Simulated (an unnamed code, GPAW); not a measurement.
## Accuracy in the optics of ZnCl2 (model structure)

Settings are changed, step by step, from a base run on ZnCl2 (model structure). The cell was made here by substitution or stacking, whether or not such a phase is known. The cell is first relaxed with the unnamed code.

Method: DFT, RPBE, plane-wave PAW (GPAW data sets), scalar-relativistic, RPA, optical limit, in GPAW 26.7.0.

## (1) The starting structure

The cell holds 3 atoms: 1 Zn and 2 Cl. Its edges and angles: a = 3.845 Å, b = 3.845 Å, c = 29.223 Å, α = 90.0°, β = 90.0°, γ = 90.0°. All Cd replaced by Zn in a single layer of CdCl2. Vacuum lies along c. The height across the vacuum is the one that the program set for its solve, not the one typed.

## (2) Relaxation

Spectra hang on bond lengths, so the cell is first brought to its minimum.

This step: DFT, RPBE, plane-wave PAW, default files, scalar-relativistic, relaxation (unnamed code).

input.yaml reads:

```yaml
crystal:
  lattice:
    - [3.84510414, 0.0, 0.0]
    - [0.0, 3.84510414, 0.0]
    - [0.0, 0.0, 18.87485745]
  atoms:
    - { symbol: Zn, position: [0.0, 0.0, 0.5] }
    - { symbol: Cl, position: [0.5, 0.0, 0.42817726] }
    - { symbol: Cl, position: [0.0, 0.5, 0.57182274] }
  periodic: [true, true, false]
kpoints:
  mp_grid: { grid: [6, 6, 1] }
scf:
  occupations: { method: fermi_dirac, width: 0.05 }
hamiltonian:
  xc: rpbe
output:
  forces: true
  stress: true
relax:
  f_tol: 0.02
  max_steps: 50
  cell: {}
```

The run is started by

```console
$ dft run input.yaml --threads 1 --pin off --max-ram 4096MiB --backend cpu --events-out ev --progress --plain --runs-dir out
```

Numbers of over 12 decimals in the logs are rounded to 6 here.

The program printed:

```text
[...]
--- Relaxed structure (3 steps of the walk, 3 accepted, 1 SCFs on fresh bases) ---
  F+E_penalty+E_count = -5494.53250852 eV   max|allowed force component| = 1.420e-2 eV/Å   (the final SCF, on the basis selected at the relaxed cell)
  cell:  # Å, volume = 427.4403 Å³
    - [3.824534, 0, 0]
    - [0, 3.824534, 0]
    - [0, 0, 29.222576]
  atoms:
    - { symbol: Zn, position: [0, 0, 0.322950] }
    - { symbol: Cl, position: [0.5, 0, 0.276930] }
    - { symbol: Cl, position: [0, 0.5, 0.368970] }
[key lines of the parts left out:]
SCF converged after 6 iterations
Free energy (F): -5494.532509 eV
Fermi energy:    -5.668924 eV
P = ½ c Tr σ = -0.0478 N/m
```

The job ended after 23 s (1 thread of Arm Neoverse V1, shared host; peak memory 0.47 GiB).

With the open boundary the program solves in a cell lengthened to 29.2 Å along the normal; volumes below are of that cell.

The steps of the relaxation:

| step | energy less that of the first step (eV) | largest force component (eV/Å) | volume (Å³) |
| --- | --- | --- | --- |
| 1 | 0.0000 | 0.1047 | 432.05 |
| 2 | -0.0024 | 0.0388 | 430.32 |
| 3 | -0.0035 | 0.0142 | 427.44 |
| 4* | -0.0032 | 0.0142 | 427.44 |

Relaxation steps marked * repeat the geometry before them on a plane-wave basis chosen anew for their cell, so energy and pressure can jump there.

Forces are held to the 8 operations that the run works with; a distortion that breaks them can't arise in this run.

| cell as run | before | after | change |
| --- | --- | --- | --- |
| a (Å) | 3.845 | 3.825 | -0.5 % |
| b (Å) | 3.845 | 3.825 | -0.5 % |

The atoms that moved most (Å, along periodic axes as changes of fractional coordinates times the final cell, across vacuum about the mean position):

| atom | dx | dy | dz | length |
| --- | --- | --- | --- | --- |
| Cl3 | 0.000 | 0.000 | -0.011 | 0.011 |
| Cl2 | 0.000 | 0.000 | 0.011 | 0.011 |

The relaxed structure:

```
Zn Cl
1.0
     3.82453    0.00000    0.00000
     0.00000    3.82453    0.00000
     0.00000    0.00000   29.22258
Zn Cl
1 2
Direct
  0.00000 0.00000 0.32295
  0.50000 0.00000 0.27693
  0.00000 0.50000 0.36897
```

The relaxation ends with a largest force component of 0.014 eV/Å.

## (3) Ground state

First the ground state: is it a metal or has it a gap?

This step: DFT, RPBE, plane-wave PAW (GPAW data sets), scalar-relativistic, ground state (GPAW 26.7.0).

The cell differs from the one that the last finished run ended in (c 29.223 → 18.875 Å).

gs.py reads:

```python
from ase import Atoms
from ase.dft.bandgap import bandgap
from gpaw import GPAW, PW, FermiDirac

atoms = Atoms(['Zn', 'Cl', 'Cl'],
              cell=[[3.824533553100, 0.000000000000, 0.000000000000],
                    [0.000000000000, 3.824533553100, 0.000000000000],
                    [0.000000000000, 0.000000000000, 18.874857450000]],
              scaled_positions=[[0.000000000000, 0.000000000000, 0.500000000000],
                                [0.500000000000, 0.000000000000, 0.428750068900],
                                [0.000000000000, 0.500000000000, 0.571249931100]],
              pbc=[True, True, False])
atoms.calc = GPAW(mode=PW(500), xc='RPBE', kpts={'size': (6, 6, 1), 'gamma': True},
                  occupations=FermiDirac(0.05), maxiter=150, txt='gs.txt')
print('energy (eV)', atoms.get_potential_energy())
print('Fermi level (eV)', atoms.calc.get_fermi_level())
print('valence electrons', atoms.calc.get_number_of_electrons())
print('gap (eV)', bandgap(atoms.calc, output=None)[0])
print('direct gap (eV)', bandgap(atoms.calc, direct=True, output=None)[0])
atoms.calc.write('gs.gpw')
```

The run is started by

```console
$ OMP_NUM_THREADS=1 python gs.py
```

The program printed:

```text
__  _  _
 | _ |_)|_||  |
 |__||  | ||/\| - 26.7.0

Versions:
  Python: 3.12.14
  ASE:    3.29.0
  Numpy:  2.5.5
  Scipy:  1.18.1
  Libxc:  7.0.0

Input parameters:
  mode=PW(ecut=500.0),
  kpts=MonkhorstPack(size=(6, 6, 1), gamma=True),
  maxiter=150,
  occupations=Occupations(name='fermi-dirac', width=0.05, fixmagmom=False),
  xc=XC(name='RPBE')

Diagonalizing LCAO Hamiltonian
Converting LCAO to pw mode
   .--------.
[...]
|         15 |         1.738 |     0.000 |
|         16 |         2.502 |     0.000 |

Gap: 4.195 eV
Transition (v -> c):
  (s=0, k=1, n=12, [0.17, 0.00, 0.00]) -> (s=0, k=0, n=13, [0.00, 0.00, 0.00])
Direct/indirect transitions are different
Direct gap: 4.195 eV
Transition at: (s=0, k=0, n=12, [0.00, 0.00, 0.00])
vacuum-level: 2.163  # V

--- standard output ---
energy (eV) -7.565002
Fermi level (eV) -3.263405
valence electrons 26.0
gap (eV) 4.195044
direct gap (eV) 4.195293
[key lines of the parts left out:]
Converged in 14 steps
Free energy:      -7.565002
dipole moment: (-21.419475, -21.419475, 0.000021)  # |e|*Ang
```

Read-outs, printed or worked out from the files:

| Item | Value |
| --- | --- |
| energy | -7.565 eV |
| Fermi energy | -3.263 eV |
| gap on the k-mesh | 4.195 eV |
| direct gap on the mesh | 4.195 eV |
| electrons | 26 |

There is a gap, 4.20 eV on this mesh (points off the mesh can give less), so no carriers' term is needed.

## (4) Bands for the response

The response needs many more empty bands than the density does.

This step: DFT, RPBE, plane-wave PAW (GPAW data sets), scalar-relativistic, bands at fixed density (GPAW 26.7.0).

nscf.py reads:

```python
from ase.dft.bandgap import bandgap
from gpaw import GPAW, FermiDirac

calc = GPAW('gs.gpw').fixed_density(kpts={'size': (18, 18, 1), 'gamma': True}, nbands=62, convergence={'bands': 56},
                                    occupations=FermiDirac(0.001), txt='nscf.txt')
print('gap (eV)', bandgap(calc, output=None)[0])
print('direct gap (eV)', bandgap(calc, direct=True, output=None)[0])
print('top band over the Fermi level (eV)', min(calc.get_eigenvalues(kpt=k)[55] for k in range(len(calc.get_ibz_k_points()))) - calc.get_fermi_level())
calc.write('full.gpw', mode='all')
```

The run is started by

```console
$ OMP_NUM_THREADS=1 python nscf.py
```

The program printed:

```text
Diagonalizing LCAO Hamiltonian
Converting LCAO to pw mode
convergence criteria:
- Maximum integral of absolute [eigenst]ate change: 4e-08 eV^2 / valence electron
maximum number of iterations: 150

SCF iterations
|iter     |      energy | eigst |  dens |
|iter:   1||             | +3.95 |       |
|iter:   2||             | +2.64 |       |
|iter:   3||             | +2.01 |       |
[...]
|iter:  16||             | -6.55 |       |
|iter:  17||             | -7.13 |       |
|iter:  18||             | -8.13c|       |
SCF steps: 18
  __  _  _
 | _ |_)|_||  |
 |__||  | ||/\| - 26.7.0

Versions:
  Python: 3.12.14
  ASE:    3.29.0
  Numpy:  2.5.5
  Scipy:  1.18.1
  Libxc:  7.0.0

Input parameters:
  mode=PW(ecut=500.0),
  convergence={'bands': 56},
  gpts=array([20, 20, 98]),
  kpts=MonkhorstPack(size=(18, 18, 1), gamma=True),
  maxiter=150,
  nbands=62,
  occupations=Occupations(name='fermi-dirac', width=0.001, fixmagmom=False),
  parallel={},
  xc=XC(name='RPBE')

--- standard output ---
gap (eV) 4.194884
direct gap (eV) 4.195293
top band over the Fermi level (eV) 17.943105
```

## (5) Dielectric function, RPA

Transitions between filled and empty bands, summed over the zone, give the optical response, so mesh, band count and broadening shape it.

The induced potential is part of this response.

This step: DFT, RPBE, plane-wave PAW (GPAW data sets), scalar-relativistic, RPA, optical limit (GPAW 26.7.0).

df.py reads:

```python
from gpaw.response.df import DielectricFunction

df = DielectricFunction('full.gpw', frequencies={'type': 'nonlinear', 'domega0': 0.03, 'omega2': 8},
                        ecut=30,
                        eta=0.05,
                        nbands=56,
                        truncation='2D',
                        txt='df.txt')
for direction in ['x', 'z']:
    df.get_polarizability(xc='RPA', direction=direction, filename=f'df_{direction}.csv')
```

The run is started by

```console
$ OMP_NUM_THREADS=1 python df.py
```

The program printed:

```text
Using integrator: PointIntegrator
NonLinearFrequencyDescriptor(from 0.000 to 35.512 eV, 418 points)
Nonperiodic BCs:  [False False  True]
Using integrator: PointIntegrator
NonLinearFrequencyDescriptor(from 0.000 to 35.512 eV, 418 points)
Nonperiodic BCs:  [False False  True]

Calculating chi0 body with:
    Ground state adapter containing:
    Number of spins: 1
    Number of kpoints: 324
    Number of irreducible kpoints: 55
    Number of completely occupied states: 13
    Number of partially occupied states: 13

    Linear response parametrization:
    q_c: [0.0, 0.0, 0.0]
[...]
Calculating chi0 optical extensions with:
    Ground state adapter containing:
    Number of spins: 1
    Number of kpoints: 324
    Number of irreducible kpoints: 55
    Number of completely occupied states: 13
    Number of partially occupied states: 13

    Linear response parametrization:
    Number of frequency points: 418
    Planewave cutoff: 30.0
    Number of bands: 56
    Number of planewaves: 105
    Broadening (eta): 0.05
Integrating chi0 head and wings.

Symmetries of q_c:
    Direct symmetries (Uq -> q): 8
    Indirect symmetries (TUq -> q): 8
In total 16 allowed symmetries.

55 groups of equivalent kpoints. 83.024691% reduction.

Integral kind: spectral function wings
```

Read-outs, printed or worked out from the files:

| Property | Result |
| --- | --- |
| static polarisability along x | 0.7922 Å |

The absorbance of the free sheet, E ∥ x has structure finer than the step of the table below, so its rows give means over 0.5 eV, whole bins alone (the curve runs from 0 to 17.9 eV). Peaks (eV: height): 6.12: 7.99, 6.49: 5.85, 8.64: 8.12, 9.82: 6.80, 10.52: 7.61, 11.48: 8.54, 13.00: 6.05.

Sum at mesh points, not converged in k; values under the direct gap are tails of Lorentzian lines. The absorbance of the free sheet, E ∥ x by photon energy; means over each step:

| photon energy (eV) | absorbance of the free sheet, E ∥ x (%) |
| --- | --- |
| 0.5 | 2.3e-4 |
| 1.0 | 9.0e-4 |
| 1.5 | 0.00215 |
| 2.0 | 0.00425 |
| 2.5 | 0.00780 |
| 3.0 | 0.0144 |
| 3.5 | 0.0304 |
| 4.0 | 0.233 |
| 4.5 | 1.29 |
| 5.0 | 1.51 |
| 5.5 | 2.15 |
| 6.0 | 5.57 |
| 6.5 | 3.52 |
| 7.0 | 2.72 |
| 7.5 | 4.00 |
| 8.0 | 4.56 |
| 8.5 | 6.65 |
| 9.0 | 4.58 |
| 9.5 | 5.72 |
| 10.0 | 6.11 |
| 10.5 | 6.79 |
| 11.0 | 6.77 |
| 11.5 | 7.70 |
| 12.0 | 5.20 |
| 12.5 | 5.02 |
| 13.0 | 5.45 |
| 13.5 | 5.83 |
| 14.0 | 5.04 |
| 14.5 | 4.63 |
| 15.0 | 3.70 |
| 15.5 | 3.25 |
| 16.0 | 3.02 |
| 16.5 | 3.22 |
| 17.0 | 2.92 |
| 17.5 | 3.25 |

## (6) Local-field cutoff, 20 eV

Local fields come from the short-wavelength part of the response; the cutoff sets how many plane waves describe it.

df.py reads:

```python
from gpaw.response.df import DielectricFunction

df = DielectricFunction('full.gpw', frequencies={'type': 'nonlinear', 'domega0': 0.03, 'omega2': 8},
                        ecut=20,
                        eta=0.05,
                        nbands=56,
                        truncation='2D',
                        txt='df.txt')
for direction in ['z']:
    df.get_polarizability(xc='RPA', direction=direction, filename=f'df_{direction}.csv')
```

The run is started by

```console
$ OMP_NUM_THREADS=1 python df.py
```

The program printed:

```text
Using integrator: PointIntegrator
NonLinearFrequencyDescriptor(from 0.000 to 35.512 eV, 418 points)
Nonperiodic BCs:  [False False  True]
Using integrator: PointIntegrator
NonLinearFrequencyDescriptor(from 0.000 to 35.512 eV, 418 points)
Nonperiodic BCs:  [False False  True]

Calculating chi0 body with:
    Ground state adapter containing:
    Number of spins: 1
    Number of kpoints: 324
    Number of irreducible kpoints: 55
    Number of completely occupied states: 13
    Number of partially occupied states: 13

    Linear response parametrization:
    q_c: [0.0, 0.0, 0.0]
[...]
Calculating chi0 optical extensions with:
    Ground state adapter containing:
    Number of spins: 1
    Number of kpoints: 324
    Number of irreducible kpoints: 55
    Number of completely occupied states: 13
    Number of partially occupied states: 13

    Linear response parametrization:
    Number of frequency points: 418
    Planewave cutoff: 20.0
    Number of bands: 56
    Number of planewaves: 49
    Broadening (eta): 0.05
Integrating chi0 head and wings.

Symmetries of q_c:
    Direct symmetries (Uq -> q): 8
    Indirect symmetries (TUq -> q): 8
In total 16 allowed symmetries.

55 groups of equivalent kpoints. 83.024691% reduction.

Integral kind: spectral function wings
```

The local-field cutoff is low, so local fields may not be converged.

The Im polarisability per area has structure finer than the step of the table below, so its rows give means over 0.5 eV, whole bins alone (the curve runs from 0 to 17.9 eV). Peaks (eV: height): base run 12.10: 0.241, 13.77: 0.405, 14.49: 0.390, 16.23: 0.432, 17.72: 0.444; local-field cutoff, 20 eV 12.10: 0.244, 13.77: 0.427.

The runs together. The Im polarisability per area by photon energy; means over each step:

| photon energy (eV) | base run (Å) | local-field cutoff, 20 eV (Å) |
| --- | --- | --- |
| 0.5 | 6.6e-5 | 6.6e-5 |
| 1.0 | 1.4e-4 | 1.3e-4 |
| 1.5 | 2.1e-4 | 2.1e-4 |
| 2.0 | 3.0e-4 | 2.9e-4 |
| 2.5 | 4.0e-4 | 3.9e-4 |
| 3.0 | 5.4e-4 | 5.2e-4 |
| 3.5 | 7.5e-4 | 7.3e-4 |
| 4.0 | 0.00124 | 0.00118 |
| 4.5 | 0.00885 | 0.00822 |
| 5.0 | 0.0271 | 0.0251 |
| 5.5 | 0.0327 | 0.0305 |
| 6.0 | 0.0514 | 0.0487 |
| 6.5 | 0.0601 | 0.0547 |
| 7.0 | 0.0558 | 0.0505 |
| 7.5 | 0.0428 | 0.0391 |
| 8.0 | 0.0493 | 0.0465 |
| 8.5 | 0.0699 | 0.0659 |
| 9.0 | 0.107 | 0.0995 |
| 9.5 | 0.0888 | 0.0810 |
| 10.0 | 0.116 | 0.103 |
| 10.5 | 0.111 | 0.100 |
| 11.0 | 0.118 | 0.109 |
| 11.5 | 0.134 | 0.125 |
| 12.0 | 0.199 | 0.198 |
| 12.5 | 0.161 | 0.157 |
| 13.0 | 0.218 | 0.211 |
| 13.5 | 0.315 | 0.329 |
| 14.0 | 0.358 | 0.370 |
| 14.5 | 0.354 | 0.357 |
| 15.0 | 0.297 | 0.291 |
| 15.5 | 0.298 | 0.294 |
| 16.0 | 0.381 | 0.375 |
| 16.5 | 0.412 | 0.401 |
| 17.0 | 0.411 | 0.419 |
| 17.5 | 0.403 | 0.436 |

## (7) Tetrahedron sum

Tetrahedron integration interpolates energies linearly between mesh points.

df.py reads:

```python
from gpaw.response.df import DielectricFunction

df = DielectricFunction('full.gpw', frequencies={'type': 'nonlinear', 'domega0': 0.03, 'omega2': 8},
                        ecut=30,
                        eta=0.05,
                        nbands=56,
                        truncation='2D',
                        integrationmode='tetrahedron integration',
                        txt='df.txt')
for direction in ['x']:
    df.get_polarizability(xc='RPA', direction=direction, filename=f'df_{direction}.csv')
```

The run is started by

```console
$ OMP_NUM_THREADS=1 python df.py
```

The program printed:

```text
Using integrator: TetrahedronIntegrator
NonLinearFrequencyDescriptor(from 0.000 to 35.512 eV, 418 points)
Nonperiodic BCs:  [False False  True]
Using integrator: TetrahedronIntegrator
NonLinearFrequencyDescriptor(from 0.000 to 35.512 eV, 418 points)
Nonperiodic BCs:  [False False  True]

Calculating chi0 body with:
    Ground state adapter containing:
    Number of spins: 1
    Number of kpoints: 324
    Number of irreducible kpoints: 55
    Number of completely occupied states: 13
    Number of partially occupied states: 13

    Linear response parametrization:
[...]
55 groups of equivalent kpoints. 83.024691% reduction.

Calculating chi0 optical extensions with:
    Ground state adapter containing:
    Number of spins: 1
    Number of kpoints: 324
    Number of irreducible kpoints: 55
    Number of completely occupied states: 13
    Number of partially occupied states: 13

    Linear response parametrization:
    Number of frequency points: 418
    Planewave cutoff: 30.0
    Number of bands: 56
    Number of planewaves: 105
    Broadening (eta): 0.05
Integrating chi0 head and wings.

Symmetries of q_c:
    Direct symmetries (Uq -> q): 8
    Indirect symmetries (TUq -> q): 8
In total 16 allowed symmetries.

55 groups of equivalent kpoints. 83.024691% reduction.
```

This step gave:

- static polarisability along x: 0.7910 Å

The tetrahedron sum gives smoother curves; where it departs from the point sum, at least one of the two isn't converged on this mesh.

The absorbance of the free sheet has structure finer than the step of the table below, so its rows give means over 0.5 eV, whole bins alone (the curve runs from 0 to 17.9 eV). Peaks (eV: height): base run 6.12: 7.99, 6.49: 5.85, 8.64: 8.12, 9.82: 6.80, 10.52: 7.61, 11.48: 8.54, 13.00: 6.05; tetrahedron sum 6.02: 7.50, 7.73: 4.93, 8.58: 7.67, 9.75: 6.97, 10.52: 7.86, 11.40: 8.25, 13.34: 6.18.

The runs together. Absorbance of the free sheet against photon energy; means over each step:

| photon energy (eV) | base run (%) | tetrahedron sum (%) |
| --- | --- | --- |
| 0.5 | 2.3e-4 | 2.3e-4 |
| 1.0 | 9.0e-4 | 8.9e-4 |
| 1.5 | 0.00215 | 0.00212 |
| 2.0 | 0.00425 | 0.00419 |
| 2.5 | 0.00780 | 0.00768 |
| 3.0 | 0.0144 | 0.0141 |
| 3.5 | 0.0304 | 0.0293 |
| 4.0 | 0.233 | 0.188 |
| 4.5 | 1.29 | 1.28 |
| 5.0 | 1.51 | 1.53 |
| 5.5 | 2.15 | 2.12 |
| 6.0 | 5.57 | 5.36 |
| 6.5 | 3.52 | 3.73 |
| 7.0 | 2.72 | 2.77 |
| 7.5 | 4.00 | 3.94 |
| 8.0 | 4.56 | 4.41 |
| 8.5 | 6.65 | 6.72 |
| 9.0 | 4.58 | 4.50 |
| 9.5 | 5.72 | 5.73 |
| 10.0 | 6.11 | 5.97 |
| 10.5 | 6.79 | 7.02 |
| 11.0 | 6.77 | 6.67 |
| 11.5 | 7.70 | 7.83 |
| 12.0 | 5.20 | 5.35 |
| 12.5 | 5.02 | 5.06 |
| 13.0 | 5.45 | 5.49 |
| 13.5 | 5.83 | 6.02 |
| 14.0 | 5.04 | 5.09 |
| 14.5 | 4.63 | 4.65 |
| 15.0 | 3.70 | 3.79 |
| 15.5 | 3.25 | 3.21 |
| 16.0 | 3.02 | 3.12 |
| 16.5 | 3.22 | 3.09 |
| 17.0 | 2.92 | 2.95 |
| 17.5 | 3.25 | 3.28 |

The static polarisability hardly moves (0.7922 to 0.7910 Å).

[end of part 1 of 2]

[Machine, clock and banner lines and Python warnings are left out of the logs.]

[Logs are printed without paths, hosts, clocks, repeated set-up lines and the standing remarks that a program may print on its own settings, such as how far it seeks lower states.]

[Hosts, paths, dates, database ids (printed as entryN), source tags and the programs' standing remarks are cut or masked in the printed files.]
